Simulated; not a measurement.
# Charge state −1 of Li_Si in SiC (P6_3mc)

Aim: the structure, spin and electronic states of Li_Si in SiC (P6_3mc) with charge −1. The model is a cell of 108 host atoms with 1 Si taken out and 1 Li put in.

Program: an electronic-structure code. Level of theory: plane-wave PAW DFT, r2SCAN; relaxation and single points of a defect supercell at fixed charge in a uniform background. Results are calculated unless marked as measured.

## Step 1: The starting structure

The cell holds 108 atoms: 53 Si, 54 C and 1 Li. Its edges and angles: a = 9.236 Å, b = 9.236 Å, c = 15.108 Å, α = 90.0°, β = 90.0°, γ = 120.0°. It derives from SiC (space group P6_3mc). Nearest the centre at fractional (0.667, 0.667, 0.500): Li101 at 0.00 Å, C71 at 1.89 Å, C107 at 1.89 Å, C59 at 1.89 Å, C104 at 1.89 Å, Si77 at 3.08 Å, Si53 at 3.08 Å, Si5 at 3.08 Å. The cell carries charge −1.

Screening for the image-charge correction: ε∞ = (7.09, 7.09, 7.35), ε0 = (10.43, 10.43, 10.95), computed on the host (DFPT, PBEsol, on the r2SCAN cell), and a cell off the functional's own equilibrium shifts the ionic part.

The cell's shortest repeat is 9.2 Å.

## Step 2: Relaxing the atoms, r2SCAN

Random displacements of about 0.05 Å break the site symmetry at the start, so that the relaxation can reach a distorted minimum if there is one. Forces are taken at one point at (¼, ¼, ¼). The cell holds 1 electron more than the neutral one, with a uniform background that keeps it neutral on the whole.

qm1.relax/input.yaml reads:

```yaml
crystal:
  lattice:
    - [9.23599493, 0.0, 0.0]
    - [-4.61799746, 7.99860624, 0.0]
    - [0.0, 0.0, 15.1078644]
  atoms:
    - { symbol: Si, position: [0.11111111, 0.22222222, 0.8329854] }
    - { symbol: Si, position: [0.22222222, 0.11111111, 0.3329854] }
[... 2 atom lines left out ...]
    - { symbol: Si, position: [0.0, 0.0, 0.49972248] }
[... 2 atom lines left out ...]
    - { symbol: C, position: [0.0, 0.0, 0.37436694] }
[... 2 atom lines left out ...]
    - { symbol: C, position: [0.22222222, 0.11111111, 0.54152848] }
[... 2 atom lines left out ...]
    - { symbol: Si, position: [0.22222222, 0.44444444, 0.3329854] }
    - { symbol: Si, position: [0.22222222, 0.44444444, 0.66650102] }
[... 7 atom lines left out ...]
    - { symbol: C, position: [0.22222222, 0.44444444, 0.54152848] }
[... 5 atom lines left out ...]
    - { symbol: Si, position: [0.0, 0.66666667, 0.49972248] }
[... 2 atom lines left out ...]
    - { symbol: C, position: [0.0, 0.66666667, 0.37436694] }
    - { symbol: C, position: [0.11111111, 0.88888889, 0.70799668] }
[... 1 atom line left out ...]
    - { symbol: C, position: [0.22222222, 0.77777778, 0.54152848] }
[... 5 atom lines left out ...]
    - { symbol: Si, position: [0.33333333, 0.0, 0.49972248] }
[... 3 atom lines left out ...]
    - { symbol: C, position: [0.44444444, 0.22222222, 0.70799668] }
[... 1 atom line left out ...]
    - { symbol: C, position: [0.55555556, 0.11111111, 0.54152848] }
[... 2 atom lines left out ...]
    - { symbol: Si, position: [0.55555556, 0.44444444, 0.3329854] }
    - { symbol: Si, position: [0.55555556, 0.44444444, 0.66650102] }
[... 1 atom line left out ...]
    - { symbol: Si, position: [0.33333333, 0.33333333, 0.49972248] }
[... 2 atom lines left out ...]
    - { symbol: C, position: [0.33333333, 0.33333333, 0.37436694] }
    - { symbol: C, position: [0.44444444, 0.55555556, 0.70799668] }
    - { symbol: C, position: [0.55555556, 0.44444444, 0.20799668] }
    - { symbol: C, position: [0.55555556, 0.44444444, 0.54152848] }
[... 2 atom lines left out ...]
    - { symbol: Si, position: [0.55555556, 0.77777778, 0.3329854] }
    - { symbol: Si, position: [0.55555556, 0.77777778, 0.66650102] }
[... 1 atom line left out ...]
    - { symbol: Si, position: [0.33333333, 0.66666667, 0.49972248] }
[... 2 atom lines left out ...]
    - { symbol: C, position: [0.33333333, 0.66666667, 0.37436694] }
    - { symbol: C, position: [0.44444444, 0.88888889, 0.70799668] }
    - { symbol: C, position: [0.55555556, 0.77777778, 0.20799668] }
    - { symbol: C, position: [0.55555556, 0.77777778, 0.54152848] }
[... 2 atom lines left out ...]
    - { symbol: Si, position: [0.88888889, 0.11111111, 0.3329854] }
    - { symbol: Si, position: [0.88888889, 0.11111111, 0.66650102] }
[... 1 atom line left out ...]
    - { symbol: Si, position: [0.66666667, 0.0, 0.49972248] }
[... 2 atom lines left out ...]
    - { symbol: C, position: [0.66666667, 0.0, 0.37436694] }
[... 2 atom lines left out ...]
    - { symbol: C, position: [0.88888889, 0.11111111, 0.54152848] }
[... 2 atom lines left out ...]
    - { symbol: Si, position: [0.88888889, 0.44444444, 0.3329854] }
    - { symbol: Si, position: [0.88888889, 0.44444444, 0.66650102] }
[... 1 atom line left out ...]
    - { symbol: Si, position: [0.66666667, 0.33333333, 0.49972248] }
[... 2 atom lines left out ...]
    - { symbol: C, position: [0.66666667, 0.33333333, 0.37436694] }
    - { symbol: C, position: [0.77777778, 0.55555556, 0.70799668] }
[... 1 atom line left out ...]
    - { symbol: C, position: [0.88888889, 0.44444444, 0.54152848] }
[... 2 atom lines left out ...]
    - { symbol: Si, position: [0.88888889, 0.77777778, 0.3329854] }
    - { symbol: Si, position: [0.88888889, 0.77777778, 0.66650102] }
[... 1 atom line left out ...]
    - { symbol: Li, position: [0.66666667, 0.66666667, 0.49972248] }
[... 2 atom lines left out ...]
    - { symbol: C, position: [0.66666667, 0.66666667, 0.37436694] }
    - { symbol: C, position: [0.77777778, 0.88888889, 0.70799668] }
    - { symbol: C, position: [0.88888889, 0.77777778, 0.20799668] }
    - { symbol: C, position: [0.88888889, 0.77777778, 0.54152848] }
    - { symbol: C, position: [0.77777778, 0.88888889, 0.04152848] }
  host:
    repeats: [3, 3, 1]
    atoms:
      - { symbol: Si, position: [0.33333333, 0.66666667, 0.8329854] }
      - { symbol: Si, position: [0.66666667, 0.33333333, 0.3329854] }
      # ... 10 more atoms of the perfect host
total_charge: -1
basis:
  ecutwfc: 500
  xc_grid: 2
hamiltonian:
  xc: r2scan
  pseudopotentials: { kind: paw, paw: { folder: soft_1 } }
kpoints:
  mp_grid: { grid: [1, 1, 1], shift: [0.25, 0.25, 0.25] }
scf:
  occupations: { method: fixed }
  max_iter: 60
output:
  forces: true
  charged_corrections:
    epsilon: [7.09, 7.09, 7.35]
    static_epsilon: [10.43, 10.43, 10.95]
    defect_position: [0.666667, 0.666667, 0.499722]
relax:
  f_tol: 0.02
  max_steps: 80
  random_displacement: { amplitude: 0.05, seed: 142 }
checkpoint:
  write: "../qm1.relax.run"
  compress: false
  write_wavefunctions: true
  write_every: 100000
```

Command:

```console
dft run input.yaml --threads 4 --pin off --max-ram 15073MiB --backend cpu --events-out ev --progress --plain --runs-dir out
```

Numbers of over 12 decimals in the logs are rounded to 6 here.

What it wrote:

```text
[... repeated set-up lines and file paths are left out, and long positions are rounded to six places ...]
Engine: dft, aarch64-unknown-linux-gnu
Pseudopotentials: kind: paw
Pseudopotential: Si, paw, valence charge 4, recommended cutoff 500 eV (meta_gga), soft_1/Si.paw
Pseudopotential: C, paw, valence charge 4, recommended cutoff 500 eV (meta_gga), soft_1/C.paw
Pseudopotential: Li, paw, valence charge 3, recommended cutoff 500 eV (meta_gga), soft_1/Li.paw
Functional definition: r2SCAN
  parameter k0 = 0.174
  parameter k1 = 0.065
  parameter a1 = 4.9479
  exchange = r2scan_x(k0 = k0, k1 = k1, a1 = a1)
  correlation = r2scan_c
Crystal: 108 atoms, lattice volume = 1116.095 Å³
Basis set: ecut = 500 eV, 28399 PW (Γ), exchange–correlation on 144×144×240 points (8 copies of the dense FFT grid, shifted against one another)
Bands: 324, of which v1, the nominal top of the filled ones, is band 216 counted from 1 (215 counted from 0)
Symmetry: 1 space group operations
k-points: 1
Non-local potential: Si, projectors of the file, l = 0: 2, l = 1: 2, l = 2: 1
Non-local potential: C, projectors of the file, l = 0: 2, l = 1: 2, l = 2: 1
Non-local potential: Li, projectors of the file, l = 0: 3, l = 1: 2, l = 2: 1
PAW form: soft (Blöchl's): semilocal exchange-correlation on the pseudo side does not see the compensation charge
PAW frozen core: Si, regenerated for the run's functional (the file was generated under x = pbe(κ = 0.804, μ = 0.219515), c = pbe(β = 0.066725))
PAW frozen core: C, regenerated for the run's functional (the file was generated under x = pbe(κ = 0.804, μ = 0.219515), c = pbe(β = 0.066725))
PAW one-centre angular grid: Si, 302 points (default); XC on 160 Gauss nodes
PAW one-centre angular grid: C, 302 points (default); XC on 219 of its mesh's 2255 points in the sphere
PAW one-centre angular grid: Li, 302 points (default); XC on 295 of its mesh's 2161 points in the sphere
Initial density: superposition of atomic densities (chi_scale 0.1, normalization cell, long waves kept (reshape's long-wave potential 0.10 eV rms))
Initial wavefunctions: pseudopotential atomic-orbital guess
Functional: x = r2scan, c = r2scan; τ floored in thin density (d = 2e-4 eV/Å³)
SCF iter   1: F=—  HF=-47739.523990 eV  |F-HF|=—  |Δ(HF+E_count)|=         —  Δρ=1.31e-1  dr2=2.45e2  dr2_τ=2.70e1  ethr=3.10e-3  ⟨swp⟩=5.0  Hψ=1108  notcnv=0  defer=104
preconditioner: auto → Resta (q_TF=auto, 2.329 Å⁻¹)  ε∞=3.9  [insulator: Δε(μ)=0.091 eV  Ē_g=13.594 eV  n_scr=244 (ndim 8)  ℏωp=23.0 eV  f_vac=0.000  ε∞_Penn≈3.9]
SCF iter   2: F=—  HF=-47680.003571 eV  |F-HF|=—  |Δ(HF+E_count)|=    5.95e1  Δρ=4.95e-2  dr2=2.59e1  dr2_τ=2.82e0  ethr=3.10e-3  ⟨swp⟩=4.0  Hψ=675  notcnv=0  defer=103
SCF iter   3: F=—  HF=-47681.977511 eV  |F-HF|=—  |Δ(HF+E_count)|=    1.97e0  Δρ=2.27e-2  dr2=6.39e0  dr2_τ=3.56e-1  ethr=3.10e-3  ⟨swp⟩=3.0  Hψ=509  notcnv=0  defer=103
SCF iter   4: F=—  HF=-47682.600516 eV  |F-HF|=—  |Δ(HF+E_count)|=   6.23e-1  Δρ=1.85e-2  dr2=7.28e0  dr2_τ=3.67e-1  ethr=1.48e-3  ⟨swp⟩=3.0  Hψ=389  notcnv=0  defer=105
SCF iter   5: F=—  HF=-47682.542562 eV  |F-HF|=—  |Δ(HF+E_count)|=   5.80e-2  Δρ=1.60e-2  dr2=6.40e0  dr2_τ=1.97e-1  ethr=1.48e-3  ⟨swp⟩=3.0  Hψ=336  notcnv=0  defer=105
SCF iter   6: F=—  HF=-47682.054620 eV  |F-HF|=—  |Δ(HF+E_count)|=   4.88e-1  Δρ=6.59e-3  dr2=1.03e0  dr2_τ=1.74e-2  ethr=1.48e-3  ⟨swp⟩=2.0  Hψ=225  notcnv=0  defer=103
SCF iter   7: F=—  HF=-47682.086662 eV  |F-HF|=—  |Δ(HF+E_count)|=   3.20e-2  Δρ=1.34e-2  dr2=5.26e0  dr2_τ=1.05e-1  ethr=2.37e-4  ⟨swp⟩=3.0  Hψ=228  notcnv=0  defer=106  recentre
SCF iter   8: F=—  HF=-47682.008374 eV  |F-HF|=—  |Δ(HF+E_count)|=   7.83e-2  Δρ=3.55e-3  dr2=2.89e-1  dr2_τ=2.88e-3  ethr=2.37e-4  ⟨swp⟩=2.0  Hψ=224  notcnv=0  defer=103
SCF iter   9: F=—  HF=-47682.000643 eV  |F-HF|=—  |Δ(HF+E_count)|=   7.73e-3  Δρ=2.68e-3  dr2=1.99e-1  dr2_τ=1.83e-3  ethr=6.69e-5  ⟨swp⟩=2.0  Hψ=224  notcnv=0  defer=106
SCF iter  10: F=—  HF=-47681.993291 eV  |F-HF|=—  |Δ(HF+E_count)|=   7.35e-3  Δρ=1.49e-3  dr2=6.19e-2  dr2_τ=8.90e-4  ethr=4.62e-5  ⟨swp⟩=1.0  Hψ=222  notcnv=0  defer=102
SCF iter  11: F=—  HF=-47681.991062 eV  |F-HF|=—  |Δ(HF+E_count)|=   2.23e-3  Δρ=2.86e-3  dr2=2.11e-1  dr2_τ=3.87e-3  ethr=1.43e-5  ⟨swp⟩=2.0  Hψ=334  notcnv=0  defer=105  recentre
SCF iter  12: F=—  HF=-47681.991587 eV  |F-HF|=—  |Δ(HF+E_count)|=   5.25e-4  Δρ=3.27e-3  dr2=2.62e-1  dr2_τ=5.13e-3  ethr=1.43e-5  ⟨swp⟩=2.0  Hψ=224  notcnv=0  defer=102
SCF iter  13: F=—  HF=-47681.989367 eV  |F-HF|=—  |Δ(HF+E_count)|=   2.22e-3  Δρ=1.92e-3  dr2=8.79e-2  dr2_τ=5.11e-4  ethr=1.43e-5  ⟨swp⟩=2.0  Hψ=223  notcnv=0  defer=102
SCF iter  14: F=—  HF=-47681.993035 eV  |F-HF|=—  |Δ(HF+E_count)|=   3.67e-3  Δρ=4.09e-3  dr2=3.85e-1  dr2_τ=9.29e-3  ethr=1.43e-5  ⟨swp⟩=2.0  Hψ=223  notcnv=0  defer=102  recentre
SCF iter  15: F=—  HF=-47681.989382 eV  |F-HF|=—  |Δ(HF+E_count)|=   3.65e-3  Δρ=6.82e-4  dr2=1.08e-2  dr2_τ=1.95e-4  ethr=1.43e-5  ⟨swp⟩=2.0  Hψ=223  notcnv=0  defer=102
SCF iter  16: F=—  HF=-47681.988679 eV  |F-HF|=—  |Δ(HF+E_count)|=   7.03e-4  Δρ=4.61e-4  dr2=5.27e-3  dr2_τ=7.19e-5  ethr=2.49e-6  ⟨swp⟩=1.0  Hψ=222  notcnv=0  defer=102
SCF iter  17: F=—  HF=-47681.988138 eV  |F-HF|=—  |Δ(HF+E_count)|=   5.42e-4  Δρ=6.66e-4  dr2=1.29e-2  dr2_τ=2.08e-4  ethr=1.22e-6  ⟨swp⟩=1.0  Hψ=222  notcnv=0  defer=102  recentre
SCF iter  18: F=—  HF=-47681.988145 eV  |F-HF|=—  |Δ(HF+E_count)|=   7.73e-6  Δρ=5.65e-4  dr2=9.11e-3  dr2_τ=1.50e-4  ethr=1.22e-6  ⟨swp⟩=1.0  Hψ=222  notcnv=0  defer=102
SCF iter  19: F=—  HF=-47681.988015 eV  |F-HF|=—  |Δ(HF+E_count)|=   1.30e-4  Δρ=2.48e-3  dr2=1.63e-1  dr2_τ=2.99e-3  ethr=1.22e-6  ⟨swp⟩=2.0  Hψ=224  notcnv=0  defer=102  recentre
SCF iter  20: F=—  HF=-47681.988162 eV  |F-HF|=—  |Δ(HF+E_count)|=   1.46e-4  Δρ=1.18e-3  dr2=3.82e-2  dr2_τ=6.77e-4  ethr=1.22e-6  ⟨swp⟩=2.0  Hψ=223  notcnv=0  defer=102
SCF iter  21: F=—  HF=-47681.988017 eV  |F-HF|=—  |Δ(HF+E_count)|=   1.45e-4  Δρ=9.51e-4  dr2=2.49e-2  dr2_τ=4.34e-4  ethr=1.22e-6  ⟨swp⟩=1.0  Hψ=222  notcnv=0  defer=102
SCF iter  22: F=—  HF=-47681.987851 eV  |F-HF|=—  |Δ(HF+E_count)|=   1.66e-4  Δρ=3.29e-4  dr2=3.09e-3  dr2_τ=5.33e-5  ethr=1.22e-6  ⟨swp⟩=1.0  Hψ=222  notcnv=0  defer=102
SCF iter  23: F=—  HF=-47681.991322 eV  |F-HF|=—  |Δ(HF+E_count)|=   3.47e-3  Δρ=1.35e-2  dr2=5.27e0  dr2_τ=8.71e-2  ethr=7.14e-7  ⟨swp⟩=2.0  Hψ=224  notcnv=0  defer=102  recentre
SCF iter  24: F=—  HF=-47681.988969 eV  |F-HF|=—  |Δ(HF+E_count)|=   2.35e-3  Δρ=1.38e-2  dr2=5.56e0  dr2_τ=9.23e-2  ethr=7.14e-7  ⟨swp⟩=1.0  Hψ=222  notcnv=0  defer=102
[...]
relax step   4: F+E_penalty+E_count = -47686.41220151 eV  Δ(F+E_penalty+E_count) = -1.423e-2 eV  max|allowed force component| = 7.188e-2 eV/Å  Δτ_max = 0.0127 Å  (11 SCF iters, dr2 threshold 4.66e-6 eV, accepted)
relax step   5: F+E_penalty+E_count = -47686.41401308 eV  Δ(F+E_penalty+E_count) = -1.812e-3 eV  max|allowed force component| = 3.822e-2 eV/Å  Δτ_max = 0.0069 Å  (11 SCF iters, accepted)
SCF iter   1: F=—  HF=-47686.423914 eV  |F-HF|=—  |Δ(HF+E_count)|=         —  Δρ=2.36e-3  dr2=1.51e-1  dr2_τ=4.83e-3  ethr=2.86e-4  ⟨swp⟩=4.0  Hψ=400  notcnv=0  defer=106
SCF iter   2: F=—  HF=-47686.503723 eV  |F-HF|=—  |Δ(HF+E_count)|=   7.98e-2  Δρ=1.07e-2  dr2=3.84e0  dr2_τ=9.14e-2  ethr=3.49e-5  ⟨swp⟩=3.0  Hψ=499  notcnv=0  defer=106  recentre
SCF iter   3: F=—  HF=-47686.419884 eV  |F-HF|=—  |Δ(HF+E_count)|=   8.38e-2  Δρ=1.53e-3  dr2=6.65e-2  dr2_τ=5.32e-4  ethr=3.49e-5  ⟨swp⟩=3.0  Hψ=390  notcnv=0  defer=106
SCF iter   4: F=—  HF=-47686.417074 eV  |F-HF|=—  |Δ(HF+E_count)|=   2.81e-3  Δρ=7.34e-4  dr2=1.64e-2  dr2_τ=2.56e-4  ethr=1.54e-5  ⟨swp⟩=1.0  Hψ=222  notcnv=0  defer=106
SCF iter   5: F=—  HF=-47686.416310 eV  |F-HF|=—  |Δ(HF+E_count)|=   7.64e-4  Δρ=7.41e-4  dr2=1.56e-2  dr2_τ=4.63e-4  ethr=3.80e-6  ⟨swp⟩=2.0  Hψ=226  notcnv=0  defer=103
SCF iter   6: F=—  HF=-47686.415527 eV  |F-HF|=—  |Δ(HF+E_count)|=   7.83e-4  Δρ=1.70e-4  dr2=6.12e-4  dr2_τ=1.68e-5  ethr=3.61e-6  ⟨swp⟩=2.0  Hψ=224  notcnv=0  defer=102
SCF iter   7: F=—  HF=-47686.415551 eV  |F-HF|=—  |Δ(HF+E_count)|=   2.46e-5  Δρ=6.92e-5  dr2=1.21e-4  dr2_τ=1.80e-6  ethr=1.42e-7  ⟨swp⟩=2.0  Hψ=345  notcnv=0  defer=102
SCF iter   8: F=—  HF=-47686.415529 eV  |F-HF|=—  |Δ(HF+E_count)|=   2.21e-5  Δρ=3.78e-5  dr2=4.00e-5  dr2_τ=9.64e-7  ethr=2.79e-8  ⟨swp⟩=2.0  Hψ=384  notcnv=0  defer=102
SCF iter   9: F=—  HF=-47686.415093 eV  |F-HF|=—  |Δ(HF+E_count)|=   4.36e-4  Δρ=1.49e-5  dr2=6.28e-6  dr2_τ=8.17e-8  ethr=9.26e-9  ⟨swp⟩=1.0  Hψ=324  notcnv=0  defer=102
SCF iter  10: F=—  HF=-47686.415092 eV  |F-HF|=—  |Δ(HF+E_count)|=   6.29e-7  Δρ=3.29e-6  dr2=2.90e-7  dr2_τ=1.08e-8  ethr=1.45e-9  ⟨swp⟩=2.0  Hψ=230  notcnv=0  defer=102
SCF iter  11: F=-47686.415092 eV  HF=-47686.415092 eV  |F-HF|=1.31e-8  |Δ(HF+E_count)|=   1.80e-8  Δρ=9.80e-7  dr2=1.97e-8  dr2_τ=8.60e-10  ethr=2.31e-11  ⟨swp⟩=5.0  Hψ=925  notcnv=0
SCF 6 converged in 11 iterations: F = -47686.415092 eV  dr2 = 1.97e-8
relax step   6: F+E_penalty+E_count = -47686.41509214 eV  Δ(F+E_penalty+E_count) = -1.079e-3 eV  max|allowed force component| = 1.950e-2 eV/Å  Δτ_max = 0.0085 Å  (11 SCF iters, accepted)
NSCF: frozen V_eff on 1 k-points
the band table was solved once a step of the walk had ended and its energy, with any forces and stress, was formed, with the checks that follow a solve (1725 applications of the Hamiltonian). They found nothing against the state; [...]
iter 1 solved again at ethr=4.57e-12 eV; its pass at ethr=3.10e-3 eV (dr2=1.97e-8 eV) is discarded
SCF iter   1: F=—  HF=-47686.415092 eV  |F-HF|=—  |Δ(HF+E_count)|=         —  Δρ=9.80e-7  dr2=1.97e-8  dr2_τ=8.59e-10  ethr=4.57e-12  ⟨swp⟩=1.0  Hψ=900  notcnv=0
SCF iter   2: F=—  HF=-47686.415092 eV  |F-HF|=—  |Δ(HF+E_count)|=   4.46e-9  Δρ=1.96e-6  dr2=1.05e-7  dr2_τ=3.87e-9  ethr=4.56e-12  ⟨swp⟩=4.0  Hψ=724  notcnv=0  recentre
SCF iter   3: F=-47686.415092 eV  HF=-47686.415092 eV  |F-HF|=2.95e-9  |Δ(HF+E_count)|=   4.81e-9  Δρ=5.22e-7  dr2=5.28e-9  dr2_τ=1.96e-10  ethr=4.56e-12  ⟨swp⟩=2.0  Hψ=913  notcnv=0
SCF 7 converged in 3 iterations: F = -47686.415092 eV  dr2 = 5.28e-9
NSCF: frozen V_eff on 1 k-points
the band table was solved once a step of the walk had ended and its energy, with any forces and stress, was formed, with the checks that follow a solve (1057 applications of the Hamiltonian). They found nothing against the state; [...]
SCF converged after 3 iterations
Free energy (F): -47686.415092 eV
Harris-Foulkes:  -47686.415092 eV  (|F-HF|=2.95e-9)
Internal energy: -47686.415092 eV  (E = F + TS)
E sigma→0 (E₀):  -47686.415092 eV
Fermi energy:    9.738513 eV
--- Per-component energies (eV) ---
  E_band       = 1246.331343
  E_kinetic    = 7199.021985
  E_local      = -5287.335148  (includes V_loc(G=0)·N_el)
  E_nonlocal   = 2345.769359
  E_hartree    = 1777.150707
  E_xc         = -5442.753911
  E_vxc        = -6336.242626  (∫ρ·V_xc dr)
  E_paw        = -32981.898650  (= ΣΔE_a)
  E_vpaw       = -524.781880  (= ΣTr[D̂ρ^β])
  E_aug_tail   = 0.000920  (compensation charges beyond the density's cutoff)
  E_vtau       = 295.597334  (kinetic-family band-sum trace: ∫τ·v_τ [+ j·A + Jᵃ·Aᵃ] dr)
  E_ewald      = -15290.981610
  E_core_change = -5.388744  (= ΣΔE_core)
  E_smearing   = -0.000000  (= −TS)
  E_closure    = 0.000000  (closes the sum)
  E_deformation_potential = -18.002707  (in the stress; not in F)
  Σ components = -47686.415092   (vs F -47686.415092, Δ=0.00e0)
--- Forces (eV/Å), atoms counted from 1 ---
  atom   1  Si     0.00183871     0.00198165     0.00134620
  atom   2  Si     0.00134270     0.00030146    -0.00144150
  [... 2 atoms left out ...]
  atom   5  Si     0.00923952     0.00584474     0.00099128
  [... 23 atoms left out ...]
  atom  29  Si    -0.00905871    -0.00006803    -0.00263600
  [... 23 atoms left out ...]
  atom  53  Si     0.01015649    -0.00731662     0.00095225
  [... 5 atoms left out ...]
  atom  59  C     -0.00531281     0.01517344     0.00794605
  [... 5 atoms left out ...]
  atom  65  Si    -0.00651998    -0.01268120    -0.00970358
  [... 5 atoms left out ...]
  atom  71  C     -0.01586847     0.00772702    -0.00582629
  [... 5 atoms left out ...]
  atom  77  Si     0.00627264     0.01044556    -0.01207468
  [... 23 atoms left out ...]
  atom 101  Li     0.01955820    -0.01575722     0.00498009
  [... 2 atoms left out ...]
  atom 104  C     -0.01055693     0.01351683    -0.00639201
  [... 2 atoms left out ...]
  atom 107  C     -0.00384233    -0.00822048     0.00853273
  [... 1 atom left out ...]
  max |Σ_I F_I| component: 8.46e-2 eV/Å
--- Charged-cell corrections in eV (Makov–Payne, q = -1.000 e, ε = [10.430, 10.430, 10.950]) ---
  F (periodic)     = -47686.415092  (uncorrected; the corrections below are reported, never added to it)
  E_corr1          = +0.166523  (monopole, q²α_M/2ε̄L, of the cell on which ε is isotropic)
  F Makov-Payne    = -47686.248569  (F + E_corr1; no measured alignment; for a localised charge, not one spread in a band: unchecked)
  no potential alignment in this run, which stands beside a crystal: run the host's input off dft write-host-input, and read the two finished runs by dft place-levels (neither reads a slab, a wire or a sheet, whose cell leaves a vacuum)
--- Band table (eV) ---
  k-point 0: bands = ["-35.0272", "-6.6014", "-6.2686", "-6.1374", [... 316 left out ...] "17.9903", "18.0175", "18.0659", "18.0904"]
--- Relaxed structure (6 steps of the walk, 6 accepted, 0 SCFs on fresh bases) ---
  F+E_penalty+E_count = -47686.41509214 eV   max|allowed force component| = 1.950e-2 eV/Å
  atoms:
    - { symbol: Si, position: [0.112024, 0.221866, 0.832962] }
    - { symbol: Si, position: [0.222662, 0.111578, 0.333073] }
    [... 2 atoms left out ...]
    - { symbol: Si, position: [-0.000248, -0.000549, 0.499373] }
    [... 23 atoms left out ...]
    - { symbol: Si, position: [-0.003170, 0.667363, 0.498979] }
    [... 23 atoms left out ...]
    - { symbol: Si, position: [0.334351, 0.334086, 0.499613] }
    [... 5 atoms left out ...]
    - { symbol: C, position: [0.543136, 0.424970, 0.545418] }
    [... 5 atoms left out ...]
    - { symbol: Si, position: [0.334179, 0.665355, 0.499700] }
    [... 5 atoms left out ...]
    - { symbol: C, position: [0.544844, 0.788665, 0.548097] }
    [... 5 atoms left out ...]
    - { symbol: Si, position: [0.668331, -0.000545, 0.499697] }
    [... 23 atoms left out ...]
    - { symbol: Li, position: [0.666399, 0.665544, 0.495601] }
    [... 2 atoms left out ...]
    - { symbol: C, position: [0.668816, 0.665888, 0.365352] }
    [... 2 atoms left out ...]
    - { symbol: C, position: [0.908793, 0.790529, 0.545024] }
    [... 1 atom left out ...]
```

Elapsed: 5.1 min, on 4 threads of Arm Neoverse V1, shared host; peak memory 3 GiB.

[end of part 1 of 2]

[Logs are printed without paths, hosts, clocks, repeated set-up lines and the standing remarks that a program may print on its own settings, such as how far it seeks lower states.]

[Hosts, paths, dates, database ids (printed as entryN), source tags and the programs' standing remarks are cut or masked in the printed files.]

[A defect's name tells the site on which it was built; relaxed atoms can leave that site.]

[For some hosts the program warned that the k-mesh of the response run may be too coarse for force constants and the static dielectric constant; such warnings are not shown here.]
